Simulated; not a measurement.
# Formation energy and levels of the substitutional impurity Bi_Na in Na3BrO (Pm-3m), part 2 of 2

Charge states of Bi_Na in Na3BrO (Pm-3m), set against the band edges. Model: a cell of 60 host atoms with 1 Na taken out and 1 Bi put in.

Place-levels on PBEsol runs: charge-transition levels and formation energies with image-charge correction and potential alignment at the atomic sites.

So far. Step 3 (Levels against the band edges, PBEsol): Under PBEsol the gap is 1.94 eV, (+2/+1) 0.74, (+1/0) 1.11 eV.

### 4. Effect of the sampling

The relaxations' own energies give the levels at their sampling, for comparison.

Contents of levels.relax_mesh.yaml:

```yaml
host:
  run: host.relax.run
  levels_from: { run: edges.relax.run }
states: [q0.relax.run, qp1_M1.relax.run, qp2.relax.run, q0_M2.relax.run]
chemical_potentials:
  Na:
    energy: -1475.868162
    dataset: "<sha256 of the dataset>"
  Bi:
    energy: -12242.003205
    dataset: "<sha256 of the dataset>"
```

Run with:

```sh
$ dft place-levels levels.relax_mesh.yaml -- --threads 4 --pin off --max-ram 7536MiB
```

Numbers of over 12 decimals in the logs are rounded to 6 here.

Output:

```text
(+2/+1) 0.743 eV above the valence edge, 1.194 eV under the conduction edge
(+1/0) 1.115 eV above the valence edge, 0.822 eV under the conduction edge
formation energy of charge +2: +1.004 eV with the Fermi level at the valence edge
formation energy of charge +1: +1.748 eV with the Fermi level at the valence edge
formation energy of charge 0: +2.863 eV with the Fermi level at the valence edge
  edges by pbesol of host.levels_from (edges.relax.run), its mesh sampled to repeats of 27.25 Å (the valence edge +0.060 eV and the conduction edge -0.841 eV from those of the host's own run), gap 1.938 eV; the host is sampled to repeats of 13.63 Å
[... the lines on each state left out ...]
```

Wall time 0.16 s (4 threads of Arm Neoverse V1, shared host).

Levels between neighbouring charges, in eV above the valence top:

|  | gap (eV) | (+2/+1) | (+1/0) |
| --- | --- | --- | --- |
| one point at (¼, ¼, ¼) | 1.94 | 0.74 | 1.12 |
| a 2×2×2 shifted mesh | 1.94 | 0.74 | 1.11 |

Going from one point at (¼, ¼, ¼) to a 2×2×2 shifted mesh moves the levels that carry no band-filling term by up to 0.00 eV and formation energies against the elements by up to 0.01 eV.

### 5. Levels against the band edges, r2SCAN

r2SCAN on the same structure is run to see how far the result rests on the functional, though not on the errors that semilocal functionals share; the sampling changes too, to one point at (¼, ¼, ¼), so differences hold both changes.

Contents of qp1_M1.r2scan/input.yaml:

```yaml
crystal:
  checkpoint: "../qp1_M1.relax.run"
  host: checkpoint
total_charge: 1
basis:
  ecutwfc: 500
  xc_grid: 2
hamiltonian:
  xc: r2scan
kpoints:
  mp_grid: { grid: [1, 1, 1], shift: [0.25, 0.25, 0.25] }
magnetization:
  spin_polarized: true
  initial_magnetization: 1
  spin_locking: { lock_magnetization: hard }
scf:
  occupations: { method: fermi_dirac, width: 0.01 }
  max_iter: 100
output:
  forces: true
  eigenvalues: true
  charged_corrections:
    epsilon: 3.26
    static_epsilon: 9.4
    defect_position: [0.666667, 0.416667, 0.5]
  eigenstates: { localisation: true }
  populations: true
  efg: {}
checkpoint:
  write: "../qp1_M1.r2scan.run"
  compress: false
  write_wavefunctions: false
  write_every: 100000
```

Wall time 2.3 min (4 threads); peak memory 4.5 GiB; 9 min of CPU time.

Contents of levels.r2scan.yaml:

```yaml
host:
  run: host.r2scan.run
  levels_from: { run: edges.r2scan.run }
states: [q0.r2scan.run, qp1_M1.r2scan.run, qp2.r2scan.run, q0_M2.r2scan.run]
geometry_from:
  q0.r2scan.run: q0.relax.run
  qp1_M1.r2scan.run: qp1_M1.relax.run
  qp2.r2scan.run: qp2.relax.run
  q0_M2.r2scan.run: q0_M2.relax.run
chemical_potentials:
  Na:
    energy: -1488.613462
    dataset: "<sha256 of the dataset>"
  Bi:
    energy: -12411.057989
    dataset: "<sha256 of the dataset>"
```

Run with:

```sh
$ dft place-levels levels.r2scan.yaml -- --threads 4 --pin off --max-ram 7536MiB
```

Output:

```text
(+2/+1) 0.616 eV above the valence edge, 1.983 eV under the conduction edge
(+1/0) 0.991 eV above the valence edge, 1.608 eV under the conduction edge
formation energy of charge +2: +1.417 eV with the Fermi level at the valence edge
formation energy of charge +1: +2.033 eV with the Fermi level at the valence edge
formation energy of charge 0: +3.024 eV with the Fermi level at the valence edge
  edges by r2scan of host.levels_from (edges.r2scan.run), its mesh sampled to repeats of 27.25 Å (the valence edge +0.056 eV and the conduction edge -0.802 eV from those of the host's own run), gap 2.599 eV; the host is sampled to repeats of 13.63 Å
[... the lines on each state left out ...]
```

The job ended after 0.27 s (4 threads).

Under r2SCAN the gap is 2.60 eV, (+2/+1) 0.62, (+1/0) 0.99 eV.

### 6. A changed set-up

A choice is tested by changing it alone.

levels.try0.yaml is levels.point.yaml with these lines changed:

```diff
-epsilon: 3.26
-static_epsilon: 9.4
+epsilon: 4.34
+static_epsilon: 12.5
```

Run with:

```sh
$ dft place-levels levels.try0.yaml -- --threads 4 --pin off --max-ram 7536MiB
```

Output:

```text
(+2/+1) 0.846 eV above the valence edge, 1.092 eV under the conduction edge
(+1/0) 1.148 eV above the valence edge, 0.789 eV under the conduction edge
formation energy of charge +2: +0.860 eV with the Fermi level at the valence edge
formation energy of charge +1: +1.706 eV with the Fermi level at the valence edge
formation energy of charge 0: +2.854 eV with the Fermi level at the valence edge
vertical +1 to 0: no energy, since no alignment is typed
vertical +2 to 0: no energy, since no alignment is typed
[...]
[... the lines on each state left out ...]
```

Run time: 0.4 s. Hardware: 4 threads of Arm Neoverse V1, shared host.

The change: dielectric constants a third too high.

Levels in eV above the valence top; the changed ones are not the defect's:

|  | gap (eV) | (+2/+1) | (+1/0) |
| --- | --- | --- | --- |
| changed | 1.94 | 0.85 | 1.15 |
| as set up | 1.94 | 0.74 | 1.11 |

The largest shift is 0.10 eV.

### 7. The ladder

Levels between neighbouring charges, in eV above each run's own valence top:

|  | gap (eV) | (+2/+1) | (+1/0) | CPU time a state at this stage (restarts are quicker than cold starts) |
| --- | --- | --- | --- | --- |
| PBEsol, 2×2×2 shifted mesh | 1.94 | 0.74 | 1.11 | 11 min |
| r2SCAN on PBEsol structures, (¼, ¼, ¼) | 2.60 | 0.62 | 0.99 | 6.3 min |

### 8. What came out

```
gap of the host                                                             : 1.94 eV (PBEsol)
level (plus 2/plus 1)                                                       : 0.74 eV above the valence top
level (plus 1/0)                                                            : 1.11 eV above the valence top
lowest of the charges placed, just above the valence top (0.02 eV)          : +2
lowest of the charges placed, just below the conduction bottom (0.02 eV)    : 0
lowest formation energy at mid-gap of the charges run, elemental references : 2.71 eV
```

In words: Of the charges placed (0, +1 and +2), the lowest changes at 0.74 eV (+2/+1) and 1.11 eV (+1/0) above the valence top, in a gap of 1.94 eV. (+2/+1) lies nearer to a band edge than the share of the finite-size correction in it (0.87 eV), and that correction holds for a localised charge alone. Charges above +2 and below 0 were not placed, so these runs say nothing of levels that involve them. States placed: +2 at 0 μB; +1 at 1 μB; 0 at 2 μB and 0 μB. Other spin states or structures, where not listed, weren't placed. Bi is taken at its element; compounds, which aren't counted here, bound the chemical potentials and would shift these formation energies. Going from one point at (¼, ¼, ¼) to a 2×2×2 shifted mesh moves the levels that carry no band-filling term by up to 0.00 eV and formation energies against the elements by up to 0.01 eV. The program doubts the alignment of potentials for at least one state, a sign that the cell is small. Keep in mind: PBEsol makes the gap too small and tends to spread out bound carriers; where a gas molecule sets a chemical potential or the host's formation energy, its binding is uncorrected; spin–orbit coupling, which can matter with heavy atoms, is left out.

[Logs are printed without paths, hosts, clocks, repeated set-up lines and the standing remarks that a program may print on its own settings, such as how far it seeks lower states.]

[Hosts, paths, dates, database ids (printed as entryN), source tags and the programs' standing remarks are cut or masked in the printed files.]

[Where a table of states has a column of steps, it counts the stored structures, which are thinned; the runs took as many ionic steps or more.]

[A defect's name tells the site on which it was built; relaxed atoms can leave that site.]

[For some hosts the program warned that the k-mesh of the response run may be too coarse for force constants and the static dielectric constant; such warnings are not shown here.]
